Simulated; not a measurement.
# The (111) face of rock-salt CoO (slab Co5O6): surface electronic structure, part 3 of 3

Wanted: the bands by layer, the work function or ionisation potential, and valence spectra of the (111) face of rock-salt CoO (slab Co5O6).

DFT, PBE+U, plane-wave PAW, default files, scalar-relativistic.

So far, work function, upper face (eV): step 2 (layer-resolved bands, DOS and potential) 7.38.

In doubt: warnings of the run leave room for a lower electronic state, so energies may not be the lowest and differences between runs may mislead.

## (3) A slab without images along the normal

Cutting the Coulomb interaction along the normal removes the images by another route.

Contents of input.yaml:

```yaml
crystal:
  lattice:
    - [3.0143962082, 0.0, 0.0]
    - [1.5071981041, 2.6105436934, 0.0]
    - [0.0, 0.0, 25.3062209878]
  atoms:
    - { symbol: O, position: [0.6666666667, 0.6666666667, 0.731616506] }
    - { symbol: Co, position: [0.3333333333, 0.3333333333, 0.7015175271], spin: 2.0 }
    - { symbol: O, position: [0.0, 0.0, 0.6452839902] }
    - { symbol: Co, position: [0.6666666667, 0.6666666667, 0.5995731805], spin: 2.0 }
    - { symbol: O, position: [0.3333333333, 0.3333333333, 0.548629232] }
    - { symbol: Co, position: [0.0, 1.0, 0.5], spin: 2.0 }
    - { symbol: O, position: [0.6666666667, 0.6666666667, 0.451370768] }
    - { symbol: Co, position: [0.3333333333, 0.3333333333, 0.4004268195], spin: 2.0 }
    - { symbol: O, position: [0.0, 0.0, 0.3547160098] }
    - { symbol: Co, position: [0.6666666667, 0.6666666667, 0.2984824729], spin: 2.0 }
    - { symbol: O, position: [0.3333333333, 0.3333333333, 0.268383494] }
  periodic: [true, true, false]
magnetization:
  spin_polarized: true
kpoints:
  mp_grid: { grid: [18, 18, 1] }
scf:
  occupations: { method: fermi_dirac, width: 0.05 }
  n_extra_bands: 10
hamiltonian:
  xc: pbe
  pseudopotentials: { kind: paw }
  hubbard:
    projectors: ortho-atomic
    sites: [{ species: Co, l: d, u_eff: 3.3 }]
output:
  forces: true
  write_potential: true
  volumetric_format: []
  dos:
    projected: true
    de: 0.05
    e_range: [-30, 12]
    method: { smearing: { sigma: 0.15, scheme: gaussian } }
```

On the command line:

```sh
$ dft run input.yaml --threads 8 --pin off --max-ram 20480MiB --backend cpu --events-out ev --progress --plain --runs-dir out
```

Numbers of over 12 decimals in the logs are rounded to 6 here.

Log:

```text
Warning: crystal.periodic: the lattice vector that does not repeat stood 0.000° off the slab's normal, 25.306 Å along it as the deck builds it. The run solves the slab on a vector along the normal, 47.245 Å long, with every atom where it was (on the deck's vector they left 13.58 Å outside them, and the widest stretch free of ions among them is 1.42 Å). A fractional position that the run reports is one of the run's ce [...]
[...]
crystal.periodic: the lattice vector that does not repeat stood 0.000° off the slab's normal, 25.306 Å along it as the deck builds it. The run solves the slab on a vector along the normal, 47.245 Å long, with every atom where it was (on the deck's vector they left 13.58 Å outside them, and the widest stretch free of ions among them is 1.42 Å). A fractional position that the run reports is one of the run's cell, which [...]
[...]
Crystal: 11 atoms, lattice volume = 371.784 Å³
Basis set: ecut = 420 eV, 7081 PW (Γ), exchange–correlation on 48×48×640 points (8 copies of the dense FFT grid, shifted against one another)
Bands: 71, of which v1, the nominal top of the filled ones, is band 61 counted from 1 (60 counted from 0)
Symmetry: 12 space group operations
[...]
k-points: 37 of 324
[...]
Starting moments: Σ|m| = 10 μB on 5 of 11 sites
[...]
SCF iter   1: F=—  HF=-29018.373242 eV  |F-HF|=—  |Δ(HF+E_count)|=         —  Δρ=9.75e-2 (↑7.91e-2 ↓9.75e-2)  dr2=3.40e1  dr2_m=2.08e1  M=16.992 μB ∫|m|=17.002 μB  β_m=1.00  ethr=3.10e-3  ⟨swp⟩=10.6  Hψ=32236  notcnv=0
[...]
SCF iter  44: F=-29020.839762 eV  HF=-29020.839762 eV  |F-HF|=2.37e-8  |Δ(HF+E_count)|=  8.51e-10  Δρ=1.71e-6 (↑1.23e-6 ↓1.71e-6)  dr2=2.86e-8  dr2_m=1.58e-9  M=13.020 μB ∫|m|=13.622 μB  ethr=8.26e-11  ⟨swp⟩=19.4  Hψ=54885  notcnv=0
SCF 1 converged in 44 iterations: F = -29020.839762 eV  dr2 = 2.86e-8
[...]
Symmetry: 4 space group operations
k-points: 91 of 324
[...]
SCF iter   1: F=—  HF=-29021.345490 eV  |F-HF|=—  |Δ(HF+E_count)|=         —  Δρ=1.95e-2 (↑1.65e-4 ↓1.95e-2)  dr2=2.84e-1  dr2_m=3.23e-1  M=13.000 μB ∫|m|=13.605 μB  ethr=8.26e-7  ⟨swp⟩=1.2  Hψ=148639  notcnv=0
[...]
SCF iter   7: F=-29021.586842 eV  HF=-29021.586842 eV  |F-HF|=1.02e-8  |Δ(HF+E_count)|=  1.24e-10  Δρ=1.02e-6 (↑1.02e-6 ↓6.03e-7)  dr2=1.07e-8  dr2_m=2.57e-10  M=13.000 μB ∫|m|=13.602 μB  ethr=9.30e-12  ⟨swp⟩=2.0  Hψ=46017  notcnv=0
SCF 2 converged in 7 iterations: F = -29021.586842 eV  dr2 = 1.07e-8
[...]
SCF iter   3: F=-29021.586842 eV  HF=-29021.586842 eV  |F-HF|=1.59e-9  |Δ(HF+E_count)|=   1.52e-9  Δρ=4.66e-7 (↑3.11e-7 ↓4.66e-7)  dr2=2.41e-9  dr2_m=1.29e-10  M=13.000 μB ∫|m|=13.602 μB  ethr=7.47e-12  ⟨swp⟩=8.7  Hψ=91221  notcnv=0
SCF 3 converged in 3 iterations: F = -29021.586842 eV  dr2 = 2.41e-9
Symmetry: 2 space group operations
k-points: 164 of 324
[...]
SCF iter   1: F=—  HF=-29021.586842 eV  |F-HF|=—  |Δ(HF+E_count)|=         —  Δρ=4.66e-7 (↑3.11e-7 ↓4.66e-7)  dr2=2.41e-9  dr2_m=1.29e-10  M=13.000 μB ∫|m|=13.602 μB  ethr=1.99e-12  ⟨swp⟩=1.0  Hψ=139192  notcnv=0
WARN: iteration 1: there is no memory in which an SCF minimises its free energy, or in which one mixes in the place of another whose close was not accepted (`scf.algorithm`, `scf.convergence.dm_fallback`, `scf.lower_state_search`): it takes a memory limit of about 18.81 GiB, over the 17.60 GiB that it is held to. This SCF is mixed; the run can end on another state than with more memory, one of a higher free energy, or on none. The budget is what a run with no `--max-ram-frac` typed is planned for, 0.8 of the host's memory or its container's limit. More memory there lifts it, and so does a share over 0.88 that is typed (of such a share the budget is ten elevenths): [rest of the remark cut]
SCF iter   2: F=—  HF=-29021.586842 eV  |F-HF|=—  |Δ(HF+E_count)|=   2.20e-8  Δρ=4.22e-6 (↑4.22e-6 ↓7.21e-7)  dr2=5.01e-7  dr2_m=1.31e-8  M=13.000 μB ∫|m|=13.602 μB  β_m=0.30  ethr=1.99e-12  ⟨swp⟩=8.9  Hψ=94889  notcnv=0
[...]
SCF iter   4: F=-29021.586842 eV  HF=-29021.586842 eV  |F-HF|=3.64e-10  |Δ(HF+E_count)|=   7.18e-7  Δρ=2.80e-7 (↑2.80e-7 ↓2.06e-7)  dr2=6.51e-10  dr2_m=8.94e-12  M=13.000 μB ∫|m|=13.602 μB  ethr=1.99e-12  ⟨swp⟩=2.0  Hψ=98690  notcnv=0
SCF 4 converged in 4 iterations: F = -29021.586842 eV  dr2 = 6.51e-10
[...]
SCF iter   4: F=—  HF=-29021.585753 eV  |F-HF|=—  |Δ(HF+E_count)|=   3.69e-3  Δρ=2.69e-4 (↑2.69e-4 ↓1.23e-4)  dr2=2.06e-3  dr2_m=4.84e-5  M=13.000 μB ∫|m|=13.608 μB  ethr=8.26e-7  ⟨swp⟩=1.9  Hψ=46495  notcnv=0
[...]
SCF converged after 3 iterations
[...]
Magnetization: 13.0000 μB (67.0000 up, 54.0000 down)
Absolute magnetization: 13.6068 μB (∫|ρ↑−ρ↓|, with the PAW one-centre terms)
[...]
Per-site moments (μB) at R_I (Å): [(-0.088228, 0.783645), (2.021610, 0.783645), (0.086970, 0.862014), (2.515436, 0.862014), (0.178927, 0.879244), (2.569465, 0.879244), (0.178927, 0.879244), (2.515436, 0.862014), (0.086970, 0.862014), (2.021610, 0.783645), (-0.088228, 0.783645)]
Free energy (F): -29021.586842 eV
[...]
Internal energy: -29021.557040 eV  (E = F + TS)
E sigma→0 (E₀):  -29021.571941 eV
Entropy (-TS):   -0.029803 eV (-2.709 meV/atom)
Fermi energy:    -7.385164 eV
[...]
--- Forces (eV/Å), atoms counted from 1 ---
  atom   1  O     -0.00080236    -0.00046324    -0.00443401
  atom   2  Co     0.00081909     0.00047290    -0.00350383
  atom   3  O      0.00114766     0.00066260     0.03536388
  atom   4  Co    -0.00250385    -0.00144560     0.04554818
  atom   5  O      0.05324723     0.03074230     0.14632950
  atom   6  Co     0.00000000     0.00000000    -0.00000000
  atom   7  O     -0.05324723    -0.03074230    -0.14632950
  atom   8  Co     0.00250385     0.00144560    -0.04554818
  atom   9  O     -0.00114766    -0.00066260    -0.03536388
  atom  10  Co    -0.00081909    -0.00047290     0.00350383
  atom  11  O      0.00080236     0.00046324     0.00443401
  max |Σ_I F_I| component: 1.56e-17 eV/Å
--- Band table (eV; the first three rows and the last of 182) ---
  k-point 0 ↑: bands = [... 57 lower, -8.8597, -8.8311, -8.7130, -8.5915, -8.1498, -8.1356, -7.6387, -7.5921, ... 6 higher]
  k-point 1 ↑: bands = [... 57 lower, -9.0748, -8.8467, -8.6874, -8.4643, -8.1838, -8.1581, -7.7213, -7.6395, ... 6 higher]
  k-point 2 ↑: bands = [... 57 lower, -9.4129, -8.8495, -8.8355, -8.4076, -8.1980, -8.1766, -7.9772, -7.6876, ... 6 higher]
  k-point 90 ↓: bands = [... 57 lower, -5.3231, -5.2020, -5.1594, -5.1068, -5.1024, -4.8910, -4.6833, -4.5172, ... 6 higher]
  the weakly bound empty levels are not read free of the cell's end (hubbard_term)
Occupation matrices written to <dir>
```

The job ended after 13 min (8 threads of Arm Neoverse V2, shared host; peak memory 11 GiB).

This step gave:

- Fermi energy: -7.385 eV
- absolute magnetization: 13.61 μB

The planar mean, electrostatic potential oscillates, so the rows of the table below give means over windows of 2.66 Å about each position, cut where the curve ends. Its maxima inside the range that stand out by 2 % of the span (Å: eV): 8.4: -1.86, 10.9: -4.03, 11.8: -4.80, 13.6: -4.89, 14.3: -4.01, 17.0: -2.06. Its minima: 7.4: -14.0, 10.2: -13.4, 11.4: -5.60, 12.7: -13.6, 13.9: -5.67, 15.2: -13.5, 18.0: -14.1.

From the Fermi level. The planar mean, electrostatic potential by z; means over each step:

```csv
z (Å),"planar mean, electrostatic potential (eV)"
1.33,7.38
3.99,7.37
6.65,-3.90
9.31,-7.25
11.97,-7.63
14.63,-7.56
17.29,-8.02
19.95,5.41
22.61,7.38
25.27,7.38
27.93,7.39
30.59,7.39
33.25,7.39
35.91,7.39
38.57,7.39
41.23,7.39
43.89,7.39
46.55,7.39
```

The two runs compared:

```csv
quantity,this run,base run,difference
"work function, upper face (eV)",7.3849,7.3848,1.0e-4
"work function, lower face (eV)",7.3849,7.3848,1.0e-4
```

The work function move by 0.00 eV at most against the base run, so this change doesn't matter for them.

## (4) Maps in the surface zone

Analysers record intensity over the zone at fixed energy, so the same weights are taken on a square grid of wave vectors.

input.yaml, as its differences from that of step 3:

```diff
@@ -17,3 +17,2 @@
     - { symbol: O, position: [0.3333333333, 0.3333333333, 0.268383494] }
-  periodic: [true, true, false]
 magnetization:
@@ -35,6 +34,18 @@
   volumetric_format: []
-  dos:
-    projected: true
-    de: 0.05
-    e_range: [-30, 12]
-    method: { smearing: { sigma: 0.15, scheme: gaussian } }
+  eigenstates:
+    kpoints:
+      - [0.284204, 0.0222044, 0.0]
+      - [0.3557836, 0.0579942, 0.0]
+      - [0.4273632, 0.093784, 0.0]
+      - [0.4989428, 0.1295738, 0.0]
+      - [-0.4294776, 0.1653636, 0.0]
+      - [-0.357898, 0.2011534, 0.0]
+      # [... 113 more points ...]
+      - [-0.0715796, -0.0357898, 0.0]
+      - [0.0, 0.0, 0.0]
+    e_range: [-3.0, 1.5]
+    unfold:
+      supercell_matrix: [[1, 0, 0], [0, 1, 0], [0, 0, 1]]
+      layers:
+        axis: 3
+        edges: [0.11032, 0.377571, 0.390811, 0.609189, 0.622428, 0.88968]
```

Log:

```text
[...]
Crystal: 11 atoms, lattice volume = 199.140 Å³
Basis set: ecut = 420 eV, 3769 PW (Γ), exchange–correlation on 48×48×360 points (8 copies of the dense FFT grid, shifted against one another)
Bands: 71, of which v1, the nominal top of the filled ones, is band 61 counted from 1 (60 counted from 0)
Symmetry: 12 space group operations
[...]
k-points: 37 of 324
[...]
Starting moments: Σ|m| = 10 μB on 5 of 11 sites
[...]
SCF iter   1: F=—  HF=-29018.349385 eV  |F-HF|=—  |Δ(HF+E_count)|=         —  Δρ=1.33e-1 (↑1.08e-1 ↓1.33e-1)  dr2=3.42e1  dr2_m=2.08e1  M=16.992 μB ∫|m|=16.997 μB  β_m=1.00  ethr=3.10e-3  ⟨swp⟩=6.5  Hψ=21138  notcnv=0
[...]
SCF iter  50: F=-29020.839726 eV  HF=-29020.839726 eV  |F-HF|=8.04e-10  |Δ(HF+E_count)|=  3.86e-10  Δρ=3.05e-7 (↑1.95e-7 ↓3.05e-7)  dr2=6.98e-10  dr2_m=6.46e-11  M=13.020 μB ∫|m|=13.615 μB  ethr=3.39e-12  ⟨swp⟩=7.0  Hψ=31083  notcnv=0
SCF 1 converged in 50 iterations: F = -29020.839726 eV  dr2 = 6.98e-10
[...]
Symmetry: 4 space group operations
k-points: 91 of 324
[...]
SCF iter   1: F=—  HF=-29021.345443 eV  |F-HF|=—  |Δ(HF+E_count)|=         —  Δρ=2.66e-2 (↑2.25e-4 ↓2.66e-2)  dr2=2.84e-1  dr2_m=3.23e-1  M=13.000 μB ∫|m|=13.597 μB  ethr=8.26e-7  ⟨swp⟩=1.0  Hψ=107637  notcnv=0
[...]
SCF iter   8: F=-29021.586806 eV  HF=-29021.586806 eV  |F-HF|=2.88e-8  |Δ(HF+E_count)|=  1.86e-10  Δρ=1.45e-6 (↑1.45e-6 ↓6.81e-7)  dr2=2.99e-8  dr2_m=8.23e-10  M=13.000 μB ∫|m|=13.595 μB  ethr=2.48e-11  ⟨swp⟩=1.0  Hψ=43335  notcnv=0
SCF 2 converged in 8 iterations: F = -29021.586806 eV  dr2 = 2.99e-8
[...]
SCF iter   4: F=-29021.586806 eV  HF=-29021.586806 eV  |F-HF|=8.16e-9  |Δ(HF+E_count)|=   1.10e-8  Δρ=1.42e-6 (↑1.23e-6 ↓1.42e-6)  dr2=9.86e-9  dr2_m=5.37e-10  M=13.000 μB ∫|m|=13.595 μB  ethr=8.26e-11  ⟨swp⟩=10.7  Hψ=93498  notcnv=0
SCF 3 converged in 4 iterations: F = -29021.586806 eV  dr2 = 9.86e-9
Symmetry: 2 space group operations
k-points: 164 of 324
[...]
SCF iter   4: F=—  HF=-29021.585711 eV  |F-HF|=—  |Δ(HF+E_count)|=   3.79e-3  Δρ=3.61e-4 (↑3.61e-4 ↓1.66e-4)  dr2=1.84e-3  dr2_m=4.62e-5  M=13.000 μB ∫|m|=13.599 μB  ethr=8.26e-7  ⟨swp⟩=1.0  Hψ=38960  notcnv=0
[...]
NSCF: frozen V_eff on 121 k-points
SCF converged after 4 iterations
[...]
Magnetization: 13.0000 μB (67.0000 up, 54.0000 down)
Absolute magnetization: 13.5987 μB (∫|ρ↑−ρ↓|, with the PAW one-centre terms)
[...]
Per-site moments (μB) at R_I (Å): [(-0.088222, 0.783645), (2.021610, 0.783645), (0.086967, 0.862014), (2.515432, 0.862014), (0.178926, 0.879244), (2.569463, 0.879244), (0.178926, 0.879244), (2.515432, 0.862014), (0.086967, 0.862014), (2.021610, 0.783645), (-0.088222, 0.783645)]
Free energy (F): -29021.586806 eV
[...]
Internal energy: -29021.557003 eV  (E = F + TS)
E sigma→0 (E₀):  -29021.571904 eV
Entropy (-TS):   -0.029802 eV (-2.709 meV/atom)
Fermi energy:    3.107297 eV
[...]
--- Forces (eV/Å), atoms counted from 1 ---
  atom   1  O      0.00000000     0.00092505    -0.00442330
  atom   2  Co     0.00000000    -0.00094167    -0.00349477
  atom   3  O      0.00000000    -0.00132241     0.03535722
  atom   4  Co     0.00000000     0.00288329     0.04554520
  atom   5  O      0.00000000    -0.06149054     0.14635393
  atom   6  Co     0.00000000     0.00000000     0.00000000
  atom   7  O      0.00000000     0.06149054    -0.14635393
  atom   8  Co     0.00000000    -0.00288329    -0.04554520
  atom   9  O      0.00000000     0.00132241    -0.03535722
  atom  10  Co     0.00000000     0.00094167     0.00349477
  atom  11  O      0.00000000    -0.00092505     0.00442330
  max |Σ_I F_I| component: 3.36e-18 eV/Å
--- Band table (eV; the first three rows and the last of 182) ---
  k-point 0 ↑: bands = [... 57 lower, 1.6329, 1.6614, 1.7794, 1.9009, 2.3428, 2.3569, 2.8539, 2.9004, ... 6 higher]
  k-point 1 ↑: bands = [... 57 lower, 1.4018, 1.6661, 1.7973, 2.0192, 2.3012, 2.3453, 2.7425, 2.8813, ... 6 higher]
  k-point 2 ↑: bands = [... 57 lower, 1.0695, 1.6157, 1.6702, 2.0653, 2.3094, 2.3128, 2.4941, 2.8310, ... 6 higher]
  k-point 90 ↓: bands = [... 57 lower, 5.1261, 5.1808, 5.3056, 5.3347, 5.5914, 5.6917, 5.8199, 5.8478, ... 6 higher]
Occupation matrices written to <dir>
```

It took 11 min on 8 threads; peak memory 11 GiB.

Numbers from this step:

```yaml
fermi_energy: 3.107 eV
absolute_magnetization: 13.60 μB
```

A(k, E = +0.00 eV), top over kx and ky. Zero: Fermi level; centre [0, 0, 0]; axes [1, 0, 0], [0, 1, 0].

Ten even steps from '_' (0.25 eV⁻¹) to '@' (3.13 eV⁻¹):
```
__..--**++**++++**::..::**++++**++**--..__
..--##++**%%##**++::--::++**##%%**++##--..
..**##++##%%%%**++::--::++**%%%%##++##**..
..::##++**%%##**++::::::++**##%%**++##::..
__..::++++++++++##::..::##++++++++++::..__
__..::::::****%%##..__..##%%****::::::..__
==::------::--==::______::==--::------::==
****--::::..__..::++**++::..__..::::--****
++**++++--..__..@@______@@..__..--++++**++
##%%**++##--..==..______..==..--##++**%%##
%%%%##++####..@@__________@@..####++##%%%%
##%%**++##--..==..______..==..--##++**%%##
++**++++--..__..@@______@@..__..--++++**++
****--::::..__..::++**++::..__..::::--****
==::------::--==::______::==--::------::==
__..::::::****%%##..__..##%%****::::::..__
__..::++++++++++##::..::##++++++++++::..__
..::##++**%%##**++::::::++**##%%**++##::..
..**##++##%%%%**++::--::++**%%%%##++##**..
..--##++**%%##**++::--::++**##%%**++##--..
__..--**++**++++**::..::**++++**++**--..__
```
Columns: kx (Å⁻¹) from -1.49 to 1.49; rows upwards: ky (Å⁻¹) from -1.49 to 1.49.

A(k, E = -0.50 eV), top over kx and ky. Zero: Fermi level; centre [0, 0, 0]; axes [1, 0, 0], [0, 1, 0].

Values in eV⁻¹, 12 rows by 16 columns, each cell a mean:
```
1.84 1.60 1.88 2.78 2.62 2.72 1.81 1.68 1.68 1.81 2.72 2.62 2.78 1.88 1.60 1.84
1.73 1.45 2.35 2.42 1.87 2.56 2.03 1.62 1.62 2.03 2.56 1.87 2.42 2.35 1.45 1.73
1.90 1.68 1.69 2.52 2.57 2.48 1.70 1.75 1.75 1.70 2.48 2.57 2.52 1.69 1.68 1.90
1.73 1.67 1.75 1.51 1.58 1.48 1.56 1.83 1.83 1.56 1.48 1.58 1.51 1.75 1.67 1.73
2.29 2.19 1.58 1.65 1.99 1.73 1.47 1.03 1.03 1.47 1.73 1.99 1.65 1.58 2.19 2.29
2.14 2.33 2.57 1.53 1.67 1.45 0.86 0.69 0.69 0.86 1.45 1.67 1.53 2.57 2.33 2.14
2.14 2.33 2.57 1.53 1.67 1.45 0.86 0.69 0.69 0.86 1.45 1.67 1.53 2.57 2.33 2.14
2.29 2.19 1.58 1.65 1.99 1.73 1.47 1.03 1.03 1.47 1.73 1.99 1.65 1.58 2.19 2.29
1.73 1.67 1.75 1.51 1.58 1.48 1.56 1.83 1.83 1.56 1.48 1.58 1.51 1.75 1.67 1.73
1.90 1.68 1.69 2.52 2.57 2.48 1.70 1.75 1.75 1.70 2.48 2.57 2.52 1.69 1.68 1.90
1.73 1.45 2.35 2.42 1.87 2.56 2.03 1.62 1.62 2.03 2.56 1.87 2.42 2.35 1.45 1.73
1.84 1.60 1.88 2.78 2.62 2.72 1.81 1.68 1.68 1.81 2.72 2.62 2.78 1.88 1.60 1.84
```
Columns: kx (Å⁻¹) from -1.49 to 1.49; rows upwards: ky (Å⁻¹) from -1.49 to 1.49.

Levels are drawn here with a half width of 0.1 eV, so heights of A(k,E) don't compare between steps with other widths.

In the map at +0.00 eV the intensity peaks 0.45 Å⁻¹ from the map's centre (the map runs past the first zone), and 74 % of the points pass 30 % of that peak; the grid step of 0.15 Å⁻¹ is coarse against sharp contours.

## (5) Results

| Property | Result |
| --- | --- |
| work function | 7.38 eV |
| Co 3d centre of the filled part above −10 eV, from the plotted curve, middle | -3.75 eV |

The Fermi level of the (111) face of rock-salt CoO (slab Co5O6) lies 7.38 eV below the vacuum. Only the strongest levels a point were stored, too few to count surface states. At 21.2 eV the valence spectrum has its highest listed peaks within 10.8 eV at 1.2 eV (O 2p), 2.5 eV (O 2p), 3.8 eV (O 2p) and 5.7 eV (O 2p). At 1486.7 eV the valence spectrum has its highest listed peaks within 13 eV at 1.4 eV (Co 3d), 3.6 eV (Co 3d) and 5.8 eV (Co 3d), and the deeper O 2s line at 17.8 eV is higher still. The shell named is the one with most of the intensity, cross sections included, not always the one with most states there. In the main run, from 1486.7 eV towards hard X-rays the O 2s share grows by 29 points, as its cross section falls more slowly with photon energy than those of the shells it gains on. With Coulomb interaction cut along the normal, the work function stays within 0.02 eV. The state is magnetic, reached from one typed start; no other magnetic start was tried. Small or evenly spaced maxima in the DOS and spectra can be ripples of the k-mesh or the slab's few quantum-well levels. The metal moments are parallel here, while many such compounds order antiferromagnetically, which changes gaps and band edges. The slab's own atoms span 11.7 Å, so bulk bands appear as a few quantum-well levels, and states of the two faces can mix.

[Logs are printed without paths, hosts, clocks, repeated set-up lines and the standing remarks that a program may print on its own settings, such as how far it seeks lower states.]

[Hosts, paths, dates, database ids (printed as entryN), source tags and the programs' standing remarks are cut or masked in the printed files.]

[Maps of the electrostatic potential energy from the program leave out the sawtooth potential of an applied field or a dipole correction, so their vacuum need not be flat; work functions include it.]
